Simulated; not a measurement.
**Zr_La (0) in a 24-atom cell of LaOF (P4/nmm)**

One charge state (0) of a substitutional impurity in LaOF (P4/nmm), run in a cell of 24 host atoms with 1 La taken out and 1 Zr put in.

Program: an electronic-structure code. Level of theory: plane-wave PAW DFT, r2SCAN; relaxation and single points of a defect supercell. Results are calculated unless marked as measured.

## 1. The starting structure

The cell holds 24 atoms: 7 La, 1 Zr, 8 O and 8 F. Its edges and angles: a = 8.196 Å, b = 8.196 Å, c = 8.196 Å, α = 120.3°, β = 120.3°, γ = 89.4°. It derives from LaOF (space group P4/nmm). Nearest the centre at fractional (0.358, 0.608, 0.250): Zr2 at 0.00 Å, O9 at 2.39 Å, O16 at 2.39 Å, O14 at 2.39 Å, O10 at 2.39 Å, F24 at 2.63 Å, F18 at 2.63 Å, F23 at 2.63 Å.

Screening for the image-charge correction: ε∞ = (3.78, 3.78, 3.33), ε0 = (17.96, 17.96, 12.95), computed on the host (DFPT, PBEsol, on the r2SCAN cell), and a cell off the functional's own equilibrium shifts the ionic part.

The cell's shortest repeat is 8.2 Å.

The run is spin-polarised, with the moment locked to 1 μB.

## 2. Relaxation, r2SCAN

Random displacements of about 0.03 Å break the site symmetry at the start, so that the relaxation can reach a distorted minimum if there is one. Forces are taken at one point at (¼, ¼, ¼). The electron count is odd, so at least one spin is unpaired; this run locks the moment at 1 μB.

File q0_M1.relax/input.yaml:

```yaml
crystal:
  lattice:
    - [-4.07678759, 4.07678759, 5.82578655]
    - [4.07678759, -4.07678759, 5.82578655]
    - [4.07678759, 4.07678759, -5.82578655]
  atoms:
    - { symbol: La, position: [0.3577858, 0.1077858, 0.75] }
    - { symbol: La, position: [0.3577858, 0.6077858, 0.25] }
    - { symbol: La, position: [0.8577858, 0.1077858, 0.25] }
    - { symbol: La, position: [0.8577858, 0.6077858, 0.75] }
    - { symbol: La, position: [0.3922142, 0.1422142, 0.25] }
    - { symbol: La, position: [0.3922142, 0.6422142, 0.75] }
    - { symbol: La, position: [0.8922142, 0.1422142, 0.75] }
    - { symbol: La, position: [0.8922142, 0.6422142, 0.25] }
    - { symbol: O, position: [0.25, 0.25, 0.0] }
    - { symbol: O, position: [0.25, 0.75, 0.5] }
    - { symbol: O, position: [0.75, 0.25, 0.5] }
    - { symbol: O, position: [0.75, 0.75, 0.0] }
    - { symbol: O, position: [0.0, 0.0, 0.5] }
    - { symbol: O, position: [0.0, 0.5, 0.0] }
    - { symbol: O, position: [0.5, 0.0, 0.0] }
    - { symbol: O, position: [0.5, 0.5, 0.5] }
    - { symbol: F, position: [0.25, 0.25, 0.5] }
    - { symbol: F, position: [0.25, 0.75, 0.0] }
    - { symbol: F, position: [0.75, 0.25, 0.0] }
    - { symbol: F, position: [0.75, 0.75, 0.5] }
    - { symbol: F, position: [0.0, 0.0, 0.0] }
    - { symbol: F, position: [0.0, 0.5, 0.5] }
    - { symbol: F, position: [0.5, 0.0, 0.5] }
    - { symbol: F, position: [0.5, 0.5, 0.0] }
  supercell: [1, 1, 1]
  defects: [{ substitution: { at: 1, symbol: Zr } }]
basis:
  ecutwfc: 500
  xc_grid: 2
hamiltonian:
  xc: r2scan
  pseudopotentials: { kind: paw, paw: { folder: soft_1 } }
kpoints:
  mp_grid: { grid: [1, 1, 1], shift: [0.25, 0.25, 0.25] }
magnetization:
  spin_polarized: true
  initial_magnetization: 1
  spin_locking: { lock_magnetization: hard }
scf:
  occupations: { method: fixed }
  max_iter: 80
output:
  forces: true
  charged_corrections:
    epsilon: [3.78, 3.78, 3.33]
    static_epsilon: [17.96, 17.96, 12.95]
relax:
  f_tol: 0.02
  max_steps: 80
  random_displacement: { amplitude: 0.03, seed: 2386 }
checkpoint:
  write: "../q0_M1.relax.run"
  compress: false
  write_wavefunctions: true
  write_every: 100000
```

Launch:

```sh
$ dft run input.yaml --threads 8 --pin off --max-ram 15073MiB --backend cpu --events-out ev --progress --plain --runs-dir out
```

Numbers of over 12 decimals in the logs are rounded to 6 here.

Output:

```text
[... repeated set-up lines and file paths are left out, and long positions are rounded to six places ...]
Warning: This run holds its total moment fixed (magnetization.spin_locking.lock_magnetization: hard) and mixes its density by anderson or broyden (scf.mixing.algorithm, typed or taken by auto). [...]
Engine: dft, x86_64-unknown-linux-gnu
Pseudopotentials: kind: paw
Pseudopotential: La, paw, valence charge 11, recommended cutoff 500 eV (meta_gga), soft_1/La.paw
Pseudopotential: Zr, paw, valence charge 12, recommended cutoff 500 eV (meta_gga), soft_1/Zr.paw
Pseudopotential: O, paw, valence charge 6, recommended cutoff 500 eV (meta_gga), soft_1/O.paw
Pseudopotential: F, paw, valence charge 7, recommended cutoff 500 eV (meta_gga), soft_1/F.paw
Functional definition: r2SCAN
  parameter k0 = 0.174
  parameter k1 = 0.065
  parameter a1 = 4.9479
  exchange = r2scan_x(k0 = k0, k1 = k1, a1 = a1)
  correlation = r2scan_c
Crystal: 24 atoms, lattice volume = 387.303 Å³
Basis set: ecut = 500 eV, 9825 PW (Γ), exchange–correlation on 120×120×120 points (8 copies of the dense FFT grid, shifted against one another)
Bands: 121, of which v1, the nominal top of the filled ones, is band 97 counted from 1 (96 counted from 0)
Symmetry: 1 space group operations
k-points: 1
Non-local potential: La, projectors of the file, l = 0: 3, l = 1: 2, l = 2: 2, l = 3: 3
Non-local potential: Zr, projectors of the file, l = 0: 3, l = 1: 2, l = 2: 2, l = 3: 1
Non-local potential: O, projectors of the file, l = 0: 2, l = 1: 2, l = 2: 1
Non-local potential: F, projectors of the file, l = 0: 2, l = 1: 2, l = 2: 1
PAW form: soft (Blöchl's): semilocal exchange-correlation on the pseudo side does not see the compensation charge
PAW frozen core: La, regenerated for the run's functional (the file was generated under x = pbe(κ = 0.804, μ = 0.219515), c = pbe(β = 0.066725))
PAW frozen core: Zr, regenerated for the run's functional (the file was generated under x = pbe(κ = 0.804, μ = 0.219515), c = pbe(β = 0.066725))
PAW frozen core: O, regenerated for the run's functional (the file was generated under x = pbe(κ = 0.804, μ = 0.219515), c = pbe(β = 0.066725))
PAW frozen core: F, regenerated for the run's functional (the file was generated under x = pbe(κ = 0.804, μ = 0.219515), c = pbe(β = 0.066725))
PAW one-centre angular grid: La, 974 points (default); XC on 160 Gauss nodes
PAW one-centre angular grid: Zr, 590 points (default); XC on 160 Gauss nodes
PAW one-centre angular grid: O, 302 points (default); XC on 160 Gauss nodes
PAW one-centre angular grid: F, 302 points (default); XC on 160 Gauss nodes
Initial density: superposition of atomic densities (chi_scale 0.1, normalization cell, long waves kept (reshape's long-wave potential 0.13 eV rms))
Starting moments: Σ|m| = 1 μB on 24 of 24 sites
Initial wavefunctions: pseudopotential atomic-orbital guess
Functional: x = r2scan, c = r2scan; τ floored in thin density (d = 2e-4 eV/Å³)
SCF iter   1: F=—  HF=-59170.586838 eV  |F-HF|=—  |Δ(HF+E_count)|=         —  Δρ=1.21e-1 (↑1.21e-1 ↓1.17e-1)  dr2=3.04e2  dr2_τ=1.64e0  dr2_m=1.80e-1  M=1.000 μB ∫|m|=1.073 μB  β_m=1.20  ethr=3.10e-3  ⟨swp⟩=4.0  Hψ=793  notcnv=0  defer=24
preconditioner: auto → Resta (q_TF=auto, 2.429 Å⁻¹)  ε∞=5.8  [insulator: Δε(μ)=0.038 eV  Ē_g=10.955 eV  n_scr=96 (ndim 8)  ℏωp=24.1 eV  f_vac=0.000  ε∞_Penn≈5.8]
spin=Collinear: Resta preconditioning applied to the charge; magnetization (m = ρ↑ − ρ↓) channel mixes plain (no charge-response kernel on spin).
SCF iter   2: F=—  HF=-59133.095041 eV  |F-HF|=—  |Δ(HF+E_count)|=    3.75e1  Δρ=3.10e-2 (↑3.10e-2 ↓2.49e-2)  dr2=2.44e1  dr2_τ=7.68e-1  dr2_m=4.85e-1  M=1.000 μB ∫|m|=1.151 μB  β_m=1.20  ethr=3.10e-3  ⟨swp⟩=8.5  Hψ=1106  notcnv=0  defer=43  κ⁻¹=1.0e0(r=1)
SCF iter   3: F=—  HF=-59131.020392 eV  |F-HF|=—  |Δ(HF+E_count)|=    2.07e0  Δρ=1.89e-2 (↑1.79e-2 ↓1.89e-2)  dr2=1.28e1  dr2_τ=6.10e-2  dr2_m=1.52e-2  M=1.000 μB ∫|m|=1.135 μB  β_m=1.20  ethr=3.10e-3  ⟨swp⟩=5.5  Hψ=484  notcnv=0  defer=44  κ⁻¹=1.8e-2(r=2)
SCF iter   4: F=—  HF=-59129.306011 eV  |F-HF|=—  |Δ(HF+E_count)|=    1.71e0  Δρ=1.24e-2 (↑1.22e-2 ↓1.24e-2)  dr2=4.65e0  dr2_τ=2.69e-2  dr2_m=7.21e-3  M=1.000 μB ∫|m|=1.106 μB  β_m=1.20  ethr=3.10e-3  ⟨swp⟩=4.0  Hψ=391  notcnv=0  defer=43  κ⁻¹=4.1e-3(r=3)
SCF iter   5: F=—  HF=-59128.337178 eV  |F-HF|=—  |Δ(HF+E_count)|=   9.69e-1  Δρ=6.40e-3 (↑6.40e-3 ↓6.20e-3)  dr2=1.02e0  dr2_τ=8.61e-3  dr2_m=6.32e-3  M=1.000 μB ∫|m|=1.089 μB  β_m=1.20  ethr=2.41e-3  ⟨swp⟩=4.5  Hψ=407  notcnv=0  defer=43  κ⁻¹=1.5e-3(r=4)
SCF iter   6: F=—  HF=-59128.121304 eV  |F-HF|=—  |Δ(HF+E_count)|=   2.16e-1  Δρ=3.85e-3 (↑3.74e-3 ↓3.85e-3)  dr2=1.93e-1  dr2_τ=2.56e-3  dr2_m=6.67e-4  M=1.000 μB ∫|m|=1.091 μB  β_m=1.20  ethr=5.26e-4  ⟨swp⟩=5.0  Hψ=390  notcnv=0  defer=45  κ⁻¹=2.1e-4(r=5)
SCF iter   7: F=—  HF=-59128.154401 eV  |F-HF|=—  |Δ(HF+E_count)|=   3.31e-2  Δρ=2.49e-3 (↑2.49e-3 ↓2.42e-3)  dr2=6.18e-2  dr2_τ=1.06e-3  dr2_m=2.53e-4  M=1.000 μB ∫|m|=1.086 μB  β_m=1.20  ethr=9.98e-5  ⟨swp⟩=5.5  Hψ=431  notcnv=0  defer=45  κ⁻¹=8.4e-5(r=6)
SCF iter   8: F=—  HF=-59128.185564 eV  |F-HF|=—  |Δ(HF+E_count)|=   3.12e-2  Δρ=7.49e-4 (↑7.49e-4 ↓7.25e-4)  dr2=6.82e-3  dr2_τ=1.12e-4  dr2_m=3.02e-5  M=1.000 μB ∫|m|=1.082 μB  β_m=1.20  ethr=3.20e-5  ⟨swp⟩=7.0  Hψ=423  notcnv=0  defer=45  κ⁻¹=5.0e-6(r=7)
SCF iter   9: F=—  HF=-59128.186981 eV  |F-HF|=—  |Δ(HF+E_count)|=   1.42e-3  Δρ=4.27e-4 (↑4.12e-4 ↓4.27e-4)  dr2=2.31e-3  dr2_τ=3.46e-5  dr2_m=1.38e-5  M=1.000 μB ∫|m|=1.082 μB  β_m=1.20  ethr=3.54e-6  ⟨swp⟩=6.0  Hψ=346  notcnv=0  defer=45  κ⁻¹=2.7e-6(r=8)
SCF iter  10: F=—  HF=-59128.188481 eV  |F-HF|=—  |Δ(HF+E_count)|=   1.50e-3  Δρ=1.92e-4 (↑1.92e-4 ↓1.54e-4)  dr2=3.29e-4  dr2_τ=6.46e-6  dr2_m=7.07e-6  M=1.000 μB ∫|m|=1.082 μB  β_m=1.20  ethr=1.20e-6  ⟨swp⟩=6.0  Hψ=440  notcnv=0  defer=45  κ⁻¹=2.1e-5(r=8)
SCF iter  11: F=—  HF=-59128.188569 eV  |F-HF|=—  |Δ(HF+E_count)|=   8.83e-5  Δρ=1.54e-4 (↑1.54e-4 ↓1.06e-4)  dr2=1.73e-4  dr2_τ=2.10e-6  dr2_m=3.76e-6  M=1.000 μB ∫|m|=1.082 μB  β_m=1.20  ethr=1.70e-7  ⟨swp⟩=2.0  Hψ=379  notcnv=0  defer=45  κ⁻¹=8.5e-6(r=8)
SCF iter  12: F=—  HF=-59128.188603 eV  |F-HF|=—  |Δ(HF+E_count)|=   3.40e-5  Δρ=1.36e-4 (↑1.36e-4 ↓9.58e-5)  dr2=1.44e-4  dr2_τ=1.04e-6  dr2_m=1.80e-6  M=1.000 μB ∫|m|=1.082 μB  β_m=1.20  ethr=8.95e-8  ⟨swp⟩=2.5  Hψ=397  notcnv=0  defer=45  κ⁻¹=1.7e-6(r=8)
[...]
SCF iter   4: F=—  HF=-59129.427074 eV  |F-HF|=—  |Δ(HF+E_count)|=   2.02e-5  Δρ=2.97e-5 (↑2.97e-5 ↓2.74e-5)  dr2=9.43e-6  dr2_τ=2.14e-7  dr2_m=2.16e-7  M=1.000 μB ∫|m|=1.043 μB  β_m=1.20  ethr=8.74e-8  ⟨swp⟩=2.5  Hψ=388  notcnv=0  defer=44  κ⁻¹=2.8e-3(r=3)
SCF iter   5: F=—  HF=-59129.426357 eV  |F-HF|=—  |Δ(HF+E_count)|=   7.17e-4  Δρ=1.68e-5 (↑1.61e-5 ↓1.68e-5)  dr2=3.19e-6  dr2_τ=4.93e-8  dr2_m=7.48e-9  M=1.000 μB ∫|m|=1.043 μB  β_m=1.20  ethr=4.89e-9  ⟨swp⟩=3.0  Hψ=395  notcnv=0  defer=44  κ⁻¹=4.7e-4(r=4)
SCF iter   6: F=—  HF=-59129.426357 eV  |F-HF|=—  |Δ(HF+E_count)|=   2.07e-8  Δρ=6.80e-6 (↑6.65e-6 ↓6.80e-6)  dr2=6.08e-7  dr2_τ=9.23e-9  dr2_m=4.43e-9  M=1.000 μB ∫|m|=1.043 μB  β_m=1.20  ethr=1.66e-9  ⟨swp⟩=2.0  Hψ=384  notcnv=0  defer=44  κ⁻¹=8.7e-5(r=5)
SCF iter   7: F=—  HF=-59129.426357 eV  |F-HF|=—  |Δ(HF+E_count)|=   6.66e-8  Δρ=3.83e-6 (↑3.80e-6 ↓3.83e-6)  dr2=2.24e-7  dr2_τ=2.33e-9  dr2_m=5.70e-10  M=1.000 μB ∫|m|=1.043 μB  β_m=1.20  ethr=3.15e-10  ⟨swp⟩=2.0  Hψ=368  notcnv=0  defer=44  κ⁻¹=2.5e-5(r=6)
SCF iter   8: F=-59129.426357 eV  HF=-59129.426357 eV  |F-HF|=4.83e-9  |Δ(HF+E_count)|=   1.59e-8  Δρ=1.77e-6 (↑1.72e-6 ↓1.77e-6)  dr2=4.25e-8  dr2_τ=7.29e-10  dr2_m=4.36e-10  M=1.000 μB ∫|m|=1.043 μB  ethr=5.18e-11  ⟨swp⟩=4.0  Hψ=735  notcnv=0
SCF 8 converged in 8 iterations: F = -59129.426357 eV  dr2 = 4.25e-8
relax step   8: F+E_penalty+E_count = -59129.42635717 eV  Δ(F+E_penalty+E_count) = -3.067e-4 eV  max|allowed force component| = 1.327e-2 eV/Å  Δτ_max = 0.0074 Å  (8 SCF iters, accepted)
NSCF: frozen V_eff on 1 k-points
the band table was solved once a step of the walk had ended and its energy, with any forces and stress, was formed, with the checks that follow a solve (1587 applications of the Hamiltonian). They found nothing against the state; [...]
iter 1 solved again at ethr=2.18e-11 eV; its pass at ethr=3.10e-3 eV (dr2=4.22e-8 eV) is discarded
SCF iter   1: F=—  HF=-59129.426357 eV  |F-HF|=—  |Δ(HF+E_count)|=         —  Δρ=1.77e-6 (↑1.72e-6 ↓1.77e-6)  dr2=4.24e-8  dr2_τ=7.28e-10  dr2_m=4.36e-10  M=1.000 μB ∫|m|=1.043 μB  β_m=1.20  ethr=2.18e-11  ⟨swp⟩=1.0  Hψ=678  notcnv=0
SCF iter   2: F=-59129.426357 eV  HF=-59129.426357 eV  |F-HF|=4.15e-9  |Δ(HF+E_count)|=   5.51e-9  Δρ=1.29e-6 (↑1.29e-6 ↓1.28e-6)  dr2=2.66e-8  dr2_τ=3.07e-10  dr2_m=1.54e-11  M=1.000 μB ∫|m|=1.043 μB  ethr=2.18e-11  ⟨swp⟩=3.0  Hψ=636  notcnv=0
SCF 9 converged in 2 iterations: F = -59129.426357 eV  dr2 = 2.66e-8
NSCF: frozen V_eff on 1 k-points
the band table was solved once a step of the walk had ended and its energy, with any forces and stress, was formed, with the checks that follow a solve (1104 applications of the Hamiltonian). They found nothing against the state; [...]
SCF converged after 2 iterations
Stability not checked: this state was not tested for a lower state beside it, because the mixer in use, unlike msr1, does not test its closes by its own steps (another_mixer; see scf.mixing.algorithm and scf.lower_state_search)
Magnetization: 1.0000 μB (97.0000 up, 96.0000 down)
Absolute magnetization: 1.0512 μB (∫|ρ↑−ρ↓|, with the PAW one-centre terms)
Spin contamination: 0.0021 ħ² per cell (⟨S²⟩ above its minimum at these occupations)
Per-site moments (μB) at R_I (Å): [(0.00478162, 0.991377), (0.260841, 0.860583), (0.000847087, 0.993508), [... 21 left out ...]
Free energy (F): -59129.426357 eV
Harris-Foulkes:  -59129.426357 eV  (|F-HF|=4.15e-9)
Internal energy: -59129.426357 eV  (E = F + TS)
E sigma→0 (E₀):  -59129.426357 eV
Fermi energy:    10.931210 (↑ 10.931210, ↓ 7.249558) eV
--- Per-component energies (eV) ---
  E_band       = -685.796313
  E_kinetic    = 4575.367850
  E_local      = -10461.225526  (includes V_loc(G=0)·N_el)
  E_nonlocal   = 1780.290930
  E_hartree    = 3922.465959
  E_xc         = -2287.489754
  E_vxc        = -3039.796288  (∫ρ·V_xc dr)
  E_paw        = -44027.482276  (= ΣΔE_a)
  E_vpaw       = -1573.043090  (= ΣTr[D̂ρ^β])
  E_aug_tail   = 0.004426  (compensation charges beyond the density's cutoff)
  E_vtau       = 187.672903  (kinetic-family band-sum trace: ∫τ·v_τ [+ j·A + Jᵃ·Aᵃ] dr)
  E_ewald      = -12631.164122
  E_core_change = -0.193843  (= ΣΔE_core)
  E_smearing   = -0.000000  (= −TS)
  E_closure    = -0.000000  (closes the sum)
  Σ components = -59129.426357   (vs F -59129.426357, Δ=0.00e0)
--- Forces (eV/Å), atoms counted from 1 ---
  atom   1  La    -0.00024160    -0.00005002    -0.00033788
  atom   2  Zr     0.00044085     0.00011928     0.01336642
  atom   3  La    -0.00021454     0.00022110     0.00123291
  atom   4  La    -0.00002742     0.00039089    -0.00062206
  atom   5  La     0.00182269    -0.00170322    -0.00179638
  atom   6  La    -0.00238870    -0.00193611    -0.00175158
  atom   7  La     0.00211162     0.00187859    -0.00192436
  atom   8  La    -0.00242132     0.00230195    -0.00176430
  atom   9  O     -0.00125634     0.00001674    -0.00401624
  atom  10  O      0.00145307     0.00003655    -0.00412406
  atom  11  O     -0.00099023     0.00005956     0.00184497
  atom  12  O      0.00135732     0.00010799     0.00205641
  atom  13  O      0.00007179    -0.00060175     0.00074713
  atom  14  O      0.00005820    -0.00245360    -0.00389304
  atom  15  O      0.00006847     0.00053998     0.00085627
  atom  16  O      0.00003944     0.00192889    -0.00367643
  atom  17  F      0.00004754     0.00104295    -0.00035138
  atom  18  F     -0.00020040     0.00078341     0.00095000
  atom  19  F      0.00011383    -0.00092153    -0.00030500
  atom  20  F     -0.00018517    -0.00073529     0.00123186
  atom  21  F     -0.00134357    -0.00034349     0.00011873
  atom  22  F      0.00120504    -0.00027185     0.00011104
  atom  23  F      0.00027627     0.00018396     0.00184264
  atom  24  F     -0.00026938     0.00012400     0.00194635
  max |Σ_I F_I| component: 1.74e-3 eV/Å
--- Band table (eV) ---
  k-point 0 ↑: bands = ["-40.9203", "-23.1777", "-23.1775", "-23.1312", [... 113 left out ...] "13.2969", "13.3249", "13.3274", "13.3276"]
  k-point 0 ↓: bands = ["-40.5722", "-23.1732", "-23.1731", "-23.1270", [... 113 left out ...] "13.3213", "13.3324", "13.3326", "13.3490"]
--- Relaxed structure (8 steps of the walk, 8 accepted, 0 SCFs on fresh bases) ---
  F+E_penalty+E_count = -59129.42635717 eV   max|allowed force component| = 1.327e-2 eV/Å
  atoms:
    - { symbol: La, position: [0.363651, 0.114249, 0.749894] }
    - { symbol: Zr, position: [0.308694, 0.559282, 0.249894] }
    - { symbol: La, position: [0.859976, 0.110585, 0.249897] }
    - { symbol: La, position: [0.863643, 0.614247, 0.749899] }
    - { symbol: La, position: [0.393271, 0.137518, 0.249898] }
    - { symbol: La, position: [0.393271, 0.643878, 0.756257] }
    - { symbol: La, position: [0.886925, 0.137517, 0.743543] }
    - { symbol: La, position: [0.886920, 0.643878, 0.249901] }
    - { symbol: O, position: [0.252395, 0.260053, 0.006959] }
    - { symbol: O, position: [0.252399, 0.745923, 0.492825] }
    - { symbol: O, position: [0.752106, 0.254757, 0.501955] }
    - { symbol: O, position: [0.752096, 0.750635, -0.002163] }
    - { symbol: O, position: [0.004168, 0.002742, 0.501914] }
    - { symbol: O, position: [0.009518, 0.503018, 0.006989] }
    - { symbol: O, position: [0.500129, 0.002746, -0.002125] }
    - { symbol: O, position: [0.495336, 0.503014, 0.492812] }
    - { symbol: F, position: [0.249832, 0.251300, 0.499044] }
    - { symbol: F, position: [0.242302, 0.756592, -0.013776] }
    - { symbol: F, position: [0.751546, 0.251295, 0.000748] }
    - { symbol: F, position: [0.769645, 0.756580, 0.513579] }
    - { symbol: F, position: [0.000650, 0.002218, 0.000880] }
    - { symbol: F, position: [0.000647, 0.500286, 0.498939] }
    - { symbol: F, position: [0.505883, 0.019955, 0.513358] }
    - { symbol: F, position: [0.505874, 0.493024, -0.013557] }
```

Run time: 49 s. Hardware: 8 threads of AMD EPYC 7B13 (Zen 3), shared host; peak memory 1.3 GiB.

The steps of the relaxation:

```
step  energy less that of the first step (eV)  largest force component (eV/Å)
   1                                   0.0000                          2.0654
   2                                  -0.5846                          0.9343
   3                                  -0.7830                          0.5634
   4                                  -0.9659                          0.3653
   5                                  -1.1694                          0.4023
   6                                  -1.2191                          0.1721
   7                                  -1.2374                          0.0382
   8                                  -1.2377                          0.0133
```

The atoms that moved most (Å, from the sites as typed, ahead of the random displacement, the mean shift of all atoms taken out):

```
atom      dx      dy      dz  length
 Zr2   0.000   0.000  -0.572   0.572
 F18   0.000  -0.112   0.069   0.131
 F20   0.000   0.111   0.069   0.131
 F23   0.110   0.000   0.068   0.129
 F24  -0.110   0.000   0.068   0.129
 La1   0.000   0.000   0.068   0.068
 La4   0.000   0.000   0.068   0.068
 O14   0.000   0.058   0.028   0.064
```

Final coordinates:

```xyz
24
Lattice="-4.0768 4.0768 5.8258 4.0768 -4.0768 5.8258 4.0768 4.0768 -5.8258" Properties=species:S:1:pos:R:3 pbc="T T T"
La    2.0404    4.0739   -1.5846
Zr    2.0404   -0.0028    3.6008
La   -2.0363    4.0739    4.1984
La    2.0404    4.0739    4.2411
La   -0.0239    2.0614    1.6364
La    4.1048    2.0614    1.6364
La   -0.0239    6.0864    1.6365
La    0.0280    2.0096    7.4622
O     0.0596   -0.0028    2.9449
O     4.0211   -0.0028    2.9449
O     0.0188    4.0739    2.9415
O    -0.0148   -0.0029    8.7672
O     2.0404    2.0520   -2.8838
O     2.0404   -1.9834    2.9452
O    -2.0364    2.0191    2.9420
O     2.0404    1.9778    2.9452
F     2.0405    2.0285    0.0122
F     2.0405   -2.1528    5.8996
F    -2.0364    2.0425    5.8380
F     2.0405    2.1470    5.8995
F     0.0100   -0.0028    0.0116
F     4.0710   -0.0029    0.0116
F     0.1118    4.0739    0.0727
F    -0.1077   -0.0029    5.8983
```

The largest force component ends at 0.0133 eV/Å, within the tolerance of 0.02 eV/Å. The energy fell by 1.24 eV, counted from the randomly displaced start.

Neighbours of Zr2 at the end:

```
atom  distance (Å)
 O14         2.086
 O16         2.086
 O10         2.087
  O9         2.087
 F24         3.145
 F23         3.146
 F20         3.147
 F18         3.148
```

[end of part 1 of 2]

[Logs are printed without paths, hosts, clocks, repeated set-up lines and the standing remarks that a program may print on its own settings, such as how far it seeks lower states.]

[Hosts, paths, dates, database ids (printed as entryN), source tags and the programs' standing remarks are cut or masked in the printed files.]

[A defect's name tells the site on which it was built; relaxed atoms can leave that site.]

[For some hosts the program warned that the k-mesh of the response run may be too coarse for force constants and the static dielectric constant; such warnings are not shown here.]
